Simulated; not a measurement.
# The self-interstitial S_i (6-fold void) in MgSc2S4 (Fd-3m) at charge −2

Wanted: the geometry of S_i (6-fold void) at charge −2 in MgSc2S4 (Fd-3m), and the states that it brings. We take a cell of 56 host atoms with 1 S put in.

Program: an electronic-structure code. Level of theory: plane-wave PAW DFT, PBEsol; relaxation and single points of a defect supercell at fixed charge in a uniform background. Results are calculated unless marked as measured.

### 1. Set-up

The cell holds 57 atoms: 8 Mg, 16 Sc and 33 S. Cell: a = 10.581 Å, b = 10.581 Å, c = 10.581 Å, α = 90.0°, β = 90.0°, γ = 90.0°. It derives from MgSc2S4 (space group Fd-3m). Nearest the centre at fractional (0.250, 0.250, 0.008): S57 at 0.00 Å, S49 at 2.30 Å, S29 at 2.30 Å, S25 at 2.30 Å, S53 at 2.30 Å, Sc21 at 2.34 Å, Sc17 at 2.34 Å, Mg5 at 2.56 Å. The cell carries charge −2.

Known beforehand: the electronic dielectric constant, 6.61, and the static one, 15.67, from a response run on this crystal (DFPT, PBEsol) at that run's own cell.

The cell's shortest repeat is 10.6 Å.

### 2. Relaxation, PBEsol

Random displacements of about 0.05 Å break the site symmetry at the start, so that the relaxation can reach a distorted minimum if there is one. Forces are taken at one point at (¼, ¼, ¼). The cell holds 2 electrons more than the neutral one, with a uniform background that keeps it neutral on the whole.

qm2.relax/input.yaml reads:

```yaml
crystal:
  lattice:
    - [10.58071308, 0.0, 0.0]
    - [0.0, 10.58071308, 0.0]
    - [0.0, 0.0, 10.58071308]
  atoms:
    - { symbol: Mg, position: [0.0, 0.0, 0.0] }
    - { symbol: Mg, position: [0.0, 0.5, 0.5] }
    - { symbol: Mg, position: [0.5, 0.0, 0.5] }
    - { symbol: Mg, position: [0.5, 0.5, 0.0] }
    - { symbol: Mg, position: [0.25, 0.25, 0.25] }
    - { symbol: Mg, position: [0.25, 0.75, 0.75] }
    - { symbol: Mg, position: [0.75, 0.25, 0.75] }
    - { symbol: Mg, position: [0.75, 0.75, 0.25] }
    - { symbol: Sc, position: [0.125, 0.125, 0.625] }
    - { symbol: Sc, position: [0.125, 0.625, 0.125] }
    - { symbol: Sc, position: [0.625, 0.125, 0.125] }
    - { symbol: Sc, position: [0.625, 0.625, 0.625] }
    - { symbol: Sc, position: [0.375, 0.375, 0.625] }
    - { symbol: Sc, position: [0.375, 0.875, 0.125] }
    - { symbol: Sc, position: [0.875, 0.375, 0.125] }
    - { symbol: Sc, position: [0.875, 0.875, 0.625] }
    - { symbol: Sc, position: [0.375, 0.125, 0.875] }
    - { symbol: Sc, position: [0.375, 0.625, 0.375] }
    - { symbol: Sc, position: [0.875, 0.125, 0.375] }
    - { symbol: Sc, position: [0.875, 0.625, 0.875] }
    - { symbol: Sc, position: [0.125, 0.375, 0.875] }
    - { symbol: Sc, position: [0.125, 0.875, 0.375] }
    - { symbol: Sc, position: [0.625, 0.375, 0.375] }
    - { symbol: Sc, position: [0.625, 0.875, 0.875] }
    - { symbol: S, position: [0.38308278, 0.11691722, 0.11691722] }
    - { symbol: S, position: [0.38308278, 0.61691722, 0.61691722] }
    - { symbol: S, position: [0.88308278, 0.11691722, 0.61691722] }
    - { symbol: S, position: [0.88308278, 0.61691722, 0.11691722] }
    - { symbol: S, position: [0.36691722, 0.36691722, 0.86691722] }
    - { symbol: S, position: [0.36691722, 0.86691722, 0.36691722] }
    - { symbol: S, position: [0.86691722, 0.36691722, 0.36691722] }
    - { symbol: S, position: [0.86691722, 0.86691722, 0.86691722] }
    - { symbol: S, position: [0.36691722, 0.13308278, 0.63308278] }
    - { symbol: S, position: [0.36691722, 0.63308278, 0.13308278] }
    - { symbol: S, position: [0.86691722, 0.13308278, 0.13308278] }
    - { symbol: S, position: [0.86691722, 0.63308278, 0.63308278] }
    - { symbol: S, position: [0.11691722, 0.11691722, 0.38308278] }
    - { symbol: S, position: [0.11691722, 0.61691722, 0.88308278] }
    - { symbol: S, position: [0.61691722, 0.11691722, 0.88308278] }
    - { symbol: S, position: [0.61691722, 0.61691722, 0.38308278] }
    - { symbol: S, position: [0.38308278, 0.38308278, 0.38308278] }
    - { symbol: S, position: [0.38308278, 0.88308278, 0.88308278] }
    - { symbol: S, position: [0.88308278, 0.38308278, 0.88308278] }
    - { symbol: S, position: [0.88308278, 0.88308278, 0.38308278] }
    - { symbol: S, position: [0.13308278, 0.36691722, 0.63308278] }
    - { symbol: S, position: [0.13308278, 0.86691722, 0.13308278] }
    - { symbol: S, position: [0.63308278, 0.36691722, 0.13308278] }
    - { symbol: S, position: [0.63308278, 0.86691722, 0.63308278] }
    - { symbol: S, position: [0.13308278, 0.13308278, 0.86691722] }
    - { symbol: S, position: [0.13308278, 0.63308278, 0.36691722] }
    - { symbol: S, position: [0.63308278, 0.13308278, 0.36691722] }
    - { symbol: S, position: [0.63308278, 0.63308278, 0.86691722] }
    - { symbol: S, position: [0.11691722, 0.38308278, 0.11691722] }
    - { symbol: S, position: [0.11691722, 0.88308278, 0.61691722] }
    - { symbol: S, position: [0.61691722, 0.38308278, 0.61691722] }
    - { symbol: S, position: [0.61691722, 0.88308278, 0.11691722] }
  supercell: [1, 1, 1]
  defects: [{ interstitial: { symbol: S, position: [0.25, 0.25, 0.007651] } }]
total_charge: -2
basis:
  ecutwfc: 420
  xc_grid: 2
hamiltonian:
  xc: pbesol
kpoints:
  mp_grid: { grid: [1, 1, 1], shift: [0.25, 0.25, 0.25] }
scf:
  occupations: { method: fixed }
  max_iter: 100
output:
  forces: true
  charged_corrections: { epsilon: 6.61, static_epsilon: 15.67 }
relax:
  f_tol: 0.02
  max_steps: 80
  random_displacement: { amplitude: 0.05, seed: 3831 }
checkpoint:
  write: "../qm2.relax.run"
  compress: false
  write_wavefunctions: true
  write_every: 100000
```

The run is started by

```bash
dft run input.yaml --threads 4 --pin off --max-ram 14131MiB --backend cpu --events-out ev --progress --plain --runs-dir out
```

Numbers of over 12 decimals in the logs are rounded to 6 here.

What it wrote:

```text
[... repeated set-up lines and file paths are left out, and long positions are rounded to six places ...]
Engine: dft, aarch64-unknown-linux-gnu
Pseudopotentials: kind: paw
Pseudopotential: Mg, paw, valence charge 10, recommended cutoff 420 eV (normal), Mg.paw
Pseudopotential: Sc, paw, valence charge 11, recommended cutoff 420 eV (normal), Sc.paw
Pseudopotential: S, paw, valence charge 6, recommended cutoff 420 eV (normal), S.paw
Functional definition: PBEsol
  exchange = pbesol_x
  correlation = pbesol_c
Crystal: 57 atoms, lattice volume = 1184.527 Å³
Basis set: ecut = 420 eV, 23031 PW (Γ), exchange–correlation on 144×144×144 points (8 copies of the dense FFT grid, shifted against one another)
Bands: 285, of which v1, the nominal top of the filled ones, is band 228 counted from 1 (227 counted from 0)
Symmetry: 1 space group operations
k-points: 1
Non-local potential: Mg, projectors of the file, l = 0: 3, l = 1: 2, l = 2: 1
Non-local potential: Sc, projectors of the file, l = 0: 3, l = 1: 2, l = 2: 3, l = 3: 1
Non-local potential: S, projectors of the file, l = 0: 2, l = 1: 2, l = 2: 2
PAW form: soft (Blöchl's): semilocal exchange-correlation on the pseudo side does not see the compensation charge
PAW frozen core: Mg, regenerated for the run's functional, and the local potential with it (the file was generated under x = pbe(κ = 0.804, μ = 0.219515), c = pbe(β = 0.066725))
PAW frozen core: Sc, regenerated for the run's functional, and the local potential with it (the file was generated under x = pbe(κ = 0.804, μ = 0.219515), c = pbe(β = 0.066725))
PAW frozen core: S, regenerated for the run's functional, and the local potential with it (the file was generated under x = pbe(κ = 0.804, μ = 0.219515), c = pbe(β = 0.066725))
PAW one-centre angular grid: Mg, 110 points (default); XC on 64 Gauss nodes
PAW one-centre angular grid: Sc, 590 points (default); XC on 64 Gauss nodes
PAW one-centre angular grid: S, 110 points (default); XC on 64 Gauss nodes
Initial density: superposition of atomic densities (neutral atoms scaled as one to the charged cell's electrons: chi_scale 0, normalization atom), corrected by the library's trained network
Initial wavefunctions: pseudopotential atomic-orbital guess
Functional: x = pbesol(κ = 0.804, μ = 0.123457), c = pbesol(β = 0.046)
SCF iter   1: F=—  HF=-78361.453102 eV  |F-HF|=—  |Δ(HF+E_count)|=         —  Δρ=1.13e-2  dr2=3.31e0  ethr=1.77e-3  ⟨swp⟩=5.0  Hψ=909  notcnv=0  defer=53
preconditioner: auto → Resta (q_TF=auto, 2.327 Å⁻¹)  ε∞=6.0  [insulator: Δε(μ)=0.383 eV  Ē_g=7.860 eV  n_scr=250 (ndim 8)  ℏωp=17.5 eV  f_vac=0.021  ε∞_Penn≈6.0]
SCF iter   2: F=—  HF=-78361.076997 eV  |F-HF|=—  |Δ(HF+E_count)|=   3.76e-1  Δρ=9.36e-3  dr2=3.70e0  ethr=7.26e-4  ⟨swp⟩=3.0  Hψ=411  notcnv=0  defer=55
SCF iter   3: F=—  HF=-78360.926080 eV  |F-HF|=—  |Δ(HF+E_count)|=   1.51e-1  Δρ=5.02e-3  dr2=8.69e-1  ethr=7.26e-4  ⟨swp⟩=3.0  Hψ=336  notcnv=0  defer=55
SCF iter   4: F=—  HF=-78360.818988 eV  |F-HF|=—  |Δ(HF+E_count)|=   1.07e-1  Δρ=1.60e-3  dr2=5.43e-2  ethr=1.90e-4  ⟨swp⟩=2.0  Hψ=306  notcnv=0  defer=55
SCF iter   5: F=—  HF=-78360.812058 eV  |F-HF|=—  |Δ(HF+E_count)|=   6.93e-3  Δρ=1.10e-3  dr2=4.45e-2  ethr=1.19e-5  ⟨swp⟩=3.0  Hψ=379  notcnv=0  defer=55
SCF iter   6: F=—  HF=-78360.811039 eV  |F-HF|=—  |Δ(HF+E_count)|=   1.02e-3  Δρ=3.14e-4  dr2=2.86e-3  ethr=9.77e-6  ⟨swp⟩=3.0  Hψ=239  notcnv=0  defer=55
SCF iter   7: F=—  HF=-78360.811641 eV  |F-HF|=—  |Δ(HF+E_count)|=   6.02e-4  Δρ=2.07e-4  dr2=1.76e-3  ethr=6.27e-7  ⟨swp⟩=3.0  Hψ=465  notcnv=0  defer=55
SCF iter   8: F=—  HF=-78360.811644 eV  |F-HF|=—  |Δ(HF+E_count)|=   2.52e-6  Δρ=5.23e-5  dr2=7.52e-5  ethr=3.86e-7  ⟨swp⟩=2.0  Hψ=238  notcnv=0  defer=54
SCF iter   9: F=-78360.811668 eV  HF=-78360.811664 eV  |F-HF|=4.08e-6  |Δ(HF+E_count)|=   2.06e-5  Δρ=1.76e-5  dr2=6.74e-6  ethr=2.19e-9  ⟨swp⟩=3.0  Hψ=1031  notcnv=0
SCF 1 converged in 9 iterations: F = -78360.811668 eV  dr2 = 6.74e-6
  greatest PAW one-centre occupation: 1.000 electrons in one spin orbital (limit 2), on the Mg atom at site 5 (counted from 0), in its partial waves of l = 0
relax step   1: F+E_penalty+E_count = -78360.81166822 eV  Δ(F+E_penalty+E_count) = +0.000e0 eV  max|allowed force component| = 2.716e0 eV/Å  Δτ_max = 0.0000 Å  (9 SCF iters, dr2 threshold 1.00e-5 eV, accepted)
[... the SCF cycles and remarks between the steps are left out from here to the last step ...]
relax step   2: F+E_penalty+E_count = -78363.10583057 eV  Δ(F+E_penalty+E_count) = -2.294e0 eV  max|allowed force component| = 2.833e0 eV/Å  Δτ_max = 0.1931 Å  (7 SCF iters, dr2 threshold 1.00e-4 eV, accepted)
relax step   3: F+E_penalty+E_count = -78364.52965495 eV  Δ(F+E_penalty+E_count) = -1.424e0 eV  max|allowed force component| = 6.888e-1 eV/Å  Δτ_max = 0.1949 Å  (6 SCF iters, dr2 threshold 1.00e-4 eV, accepted)
relax step   4: F+E_penalty+E_count = -78364.88102105 eV  Δ(F+E_penalty+E_count) = -3.514e-1 eV  max|allowed force component| = 3.907e-1 eV/Å  Δτ_max = 0.2000 Å  (6 SCF iters, dr2 threshold 2.97e-5 eV, accepted)
relax step   5: F+E_penalty+E_count = -78365.10085832 eV  Δ(F+E_penalty+E_count) = -2.198e-1 eV  max|allowed force component| = 3.817e-1 eV/Å  Δτ_max = 0.1959 Å  (6 SCF iters, dr2 threshold 9.54e-6 eV, accepted)
relax step   6: F+E_penalty+E_count = -78365.27377932 eV  Δ(F+E_penalty+E_count) = -1.729e-1 eV  max|allowed force component| = 3.183e-1 eV/Å  Δτ_max = 0.1954 Å  (5 SCF iters, dr2 threshold 4.69e-5 eV, accepted)
relax step   7: F+E_penalty+E_count = -78365.42613872 eV  Δ(F+E_penalty+E_count) = -1.524e-1 eV  max|allowed force component| = 2.582e-1 eV/Å  Δτ_max = 0.1900 Å  (5 SCF iters, dr2 threshold 7.05e-5 eV, accepted)
relax step   8: F+E_penalty+E_count = -78365.50092878 eV  Δ(F+E_penalty+E_count) = -7.479e-2 eV  max|allowed force component| = 3.110e-1 eV/Å  Δτ_max = 0.1988 Å  (6 SCF iters, dr2 threshold 4.38e-5 eV, accepted)
relax step   9: F+E_penalty+E_count = -78365.52723604 eV  Δ(F+E_penalty+E_count) = -2.631e-2 eV  max|allowed force component| = 1.321e-1 eV/Å  Δτ_max = 0.0587 Å  (4 SCF iters, dr2 threshold 6.36e-5 eV, accepted)
relax step  10: F+E_penalty+E_count = -78365.53142122 eV  Δ(F+E_penalty+E_count) = -4.185e-3 eV  max|allowed force component| = 7.876e-2 eV/Å  Δτ_max = 0.0389 Å  (5 SCF iters, dr2 threshold 3.15e-6 eV, accepted)
relax step  11: F+E_penalty+E_count = -78365.53382909 eV  Δ(F+E_penalty+E_count) = -2.408e-3 eV  max|allowed force component| = 1.559e-2 eV/Å  Δτ_max = 0.0190 Å  (5 SCF iters, dr2 threshold 1.12e-6 eV, accepted)
iter 1 solved again at ethr=1.34e-10 eV; its pass at ethr=3.10e-3 eV (dr2=6.11e-7 eV) is discarded
SCF iter   1: F=—  HF=-78365.534343 eV  |F-HF|=—  |Δ(HF+E_count)|=         —  Δρ=5.58e-6  dr2=6.11e-7  ethr=1.34e-10  ⟨swp⟩=1.0  Hψ=692  notcnv=0  defer=51
SCF iter   2: F=—  HF=-78365.533829 eV  |F-HF|=—  |Δ(HF+E_count)|=   5.14e-4  Δρ=3.27e-6  dr2=2.55e-7  ethr=1.34e-10  ⟨swp⟩=2.0  Hψ=462  notcnv=0  defer=51
SCF iter   3: F=-78365.533829 eV  HF=-78365.533829 eV  |F-HF|=3.49e-10  |Δ(HF+E_count)|=   8.61e-8  Δρ=1.70e-6  dr2=7.54e-8  ethr=2.19e-11  ⟨swp⟩=2.0  Hψ=928  notcnv=0
SCF 12 converged in 3 iterations: F = -78365.533829 eV  dr2 = 7.54e-8
relax step  12: F+E_penalty+E_count = -78365.53382925 eV  Δ(F+E_penalty+E_count) = -1.628e-7 eV  max|allowed force component| = 1.560e-2 eV/Å  Δτ_max = 0.0000 Å  (3 SCF iters, accepted)
NSCF: frozen V_eff on 1 k-points
the band table was solved once a step of the walk had ended and its energy, with any forces and stress, was formed, with the checks that follow a solve (1197 applications of the Hamiltonian). They found nothing against the state; [...]
SCF converged after 3 iterations
Free energy (F): -78365.533829 eV
Harris-Foulkes:  -78365.533829 eV  (|F-HF|=3.49e-10)
Internal energy: -78365.533829 eV  (E = F + TS)
E sigma→0 (E₀):  -78365.533829 eV
Fermi energy:    7.001524 eV
--- Per-component energies (eV) ---
  E_band       = -5710.104548
  E_kinetic    = 8390.887211
  E_local      = -33425.946950  (includes V_loc(G=0)·N_el)
  E_nonlocal   = 3013.479515
  E_hartree    = 11921.948191
  E_xc         = -5117.926489
  E_vxc        = -5320.183179  (∫ρ·V_xc dr)
  E_paw        = -36428.705139  (= ΣΔE_a)
  E_vpaw       = -2212.230899  (= ΣTr[D̂ρ^β])
  E_aug_tail   = 0.000195  (compensation charges beyond the density's cutoff)
  E_ewald      = -26723.849990
  E_core_change = 4.579626  (= ΣΔE_core)
  E_smearing   = -0.000000  (= −TS)
  E_closure    = -0.000000  (closes the sum)
  E_deformation_potential = -27.393361  (in the stress; not in F)
  Σ components = -78365.533829   (vs F -78365.533829, Δ=0.00e0)
--- Forces (eV/Å), atoms counted from 1 ---
  atom   1  Mg    -0.00328481    -0.00257583    -0.00093934
  atom   2  Mg    -0.00286509     0.00152066    -0.00386235
  [... 1 atom left out ...]
  atom   4  Mg     0.00244135     0.00094941     0.00263916
  atom   5  Mg    -0.00006469     0.00099687    -0.00343314
  [... 11 atoms left out ...]
  atom  17  Sc     0.00100030     0.00353396     0.00358672
  [... 3 atoms left out ...]
  atom  21  Sc     0.00978664    -0.00349683     0.00032312
  [... 3 atoms left out ...]
  atom  25  S     -0.00481834    -0.00316686     0.00130028
  [... 3 atoms left out ...]
  atom  29  S     -0.01559725    -0.00396932     0.00009070
  [... 19 atoms left out ...]
  atom  49  S      0.00062448     0.00135516    -0.00219450
  [... 3 atoms left out ...]
  atom  53  S     -0.00495836    -0.00094074     0.00139743
  [... 3 atoms left out ...]
  atom  57  S      0.00940475    -0.00054322    -0.00448937
  max |Σ_I F_I| component: 1.34e-4 eV/Å
--- Charged-cell corrections in eV (Makov–Payne, q = -2.000 e, ε = 15.670) ---
  F (periodic)     = -78365.533829  (uncorrected; the corrections below are reported, never added to it)
  E_corr1          = +0.492836  (monopole, q²α_M/2εL)
  F Makov-Payne    = -78365.040993  (F + E_corr1; no measured alignment; for a localised charge, not one spread in a band: unchecked)
  no potential alignment in this run, which stands beside a crystal: run the host's input off dft write-host-input, and read the two finished runs by dft place-levels (neither reads a slab, a wire or a sheet, whose cell leaves a vacuum)
--- Band table (eV) ---
  k-point 0: bands = ["-68.4085", "-68.4003", "-68.4003", "-68.3640", [... 277 left out ...] "10.2556", "10.3048", "10.3571", "10.3641"]
--- Relaxed structure (12 steps of the walk, 12 accepted, 0 SCFs on fresh bases) ---
  F+E_penalty+E_count = -78365.53382925 eV   max|allowed force component| = 1.560e-2 eV/Å
  atoms:
    - { symbol: Mg, position: [-0.001593, -0.001176, -0.002143] }
    - { symbol: Mg, position: [-0.001714, 0.495508, 0.500457] }
    [... 1 atom left out ...]
    - { symbol: Mg, position: [0.486300, 0.486732, -0.001733] }
    - { symbol: Mg, position: [0.244877, 0.245247, 0.244132] }
    [... 11 atoms left out ...]
    - { symbol: Sc, position: [0.376944, 0.150244, 0.894237] }
    [... 3 atoms left out ...]
    - { symbol: Sc, position: [0.149729, 0.377391, 0.894215] }
    [... 3 atoms left out ...]
    - { symbol: S, position: [0.395512, 0.090182, 0.141827] }
    [... 3 atoms left out ...]
    - { symbol: S, position: [0.387966, 0.387927, 0.814939] }
    [... 19 atoms left out ...]
    - { symbol: S, position: [0.133586, 0.134011, 0.869889] }
    [... 3 atoms left out ...]
    - { symbol: S, position: [0.089697, 0.395901, 0.141884] }
    [... 3 atoms left out ...]
    - { symbol: S, position: [0.322194, 0.322807, 0.045814] }
```

The job ended after 2 min (4 threads of Arm Neoverse V2, shared host; peak memory 2 GiB).

The steps of the relaxation:

```tsv
step	energy less that of the first step (eV)	largest force component (eV/Å)
1	0.0000	2.7162
2	-2.2942	2.8334
3	-3.7180	0.6888
4	-4.0694	0.3907
5	-4.2892	0.3817
6	-4.4621	0.3183
7	-4.6145	0.2582
8	-4.6893	0.3110
9	-4.7156	0.1321
10	-4.7198	0.0788
11	-4.7222	0.0156
12	-4.7222	0.0156
```

The atoms that moved most (Å, from the sites as typed, ahead of the random displacement, the mean shift of all atoms taken out):

```tsv
atom	dx	dy	dz	length
S57	0.768	0.770	0.408	1.162
S29	0.227	0.222	-0.546	0.632
S53	-0.284	0.136	0.268	0.413
S25	0.136	-0.283	0.268	0.412
Sc13	-0.119	-0.118	-0.304	0.347
Sc17	0.025	0.267	0.208	0.339
Sc21	0.266	0.025	0.208	0.338
S41	0.025	0.025	-0.199	0.202
```

The largest force component ends at 0.0156 eV/Å, within the tolerance of 0.02 eV/Å. The energy fell by 4.72 eV, counted from the randomly displaced start.

Neighbours of S57 at the end:

```tsv
atom	distance (Å)
Mg5	2.397
Sc21	2.497
Sc17	2.498
Mg4	2.505
S29	2.632
S53	2.772
S25	2.773
S49	3.382
S34	3.390
S47	3.391
```

[end of part 1 of 2]

[Logs are printed without paths, hosts, clocks, repeated set-up lines and the standing remarks that a program may print on its own settings, such as how far it seeks lower states.]

[Hosts, paths, dates, database ids (printed as entryN), source tags and the programs' standing remarks are cut or masked in the printed files.]

[A defect's name tells the site on which it was built; relaxed atoms can leave that site.]

[For some hosts the program warned that the k-mesh of the response run may be too coarse for force constants and the static dielectric constant; such warnings are not shown here.]
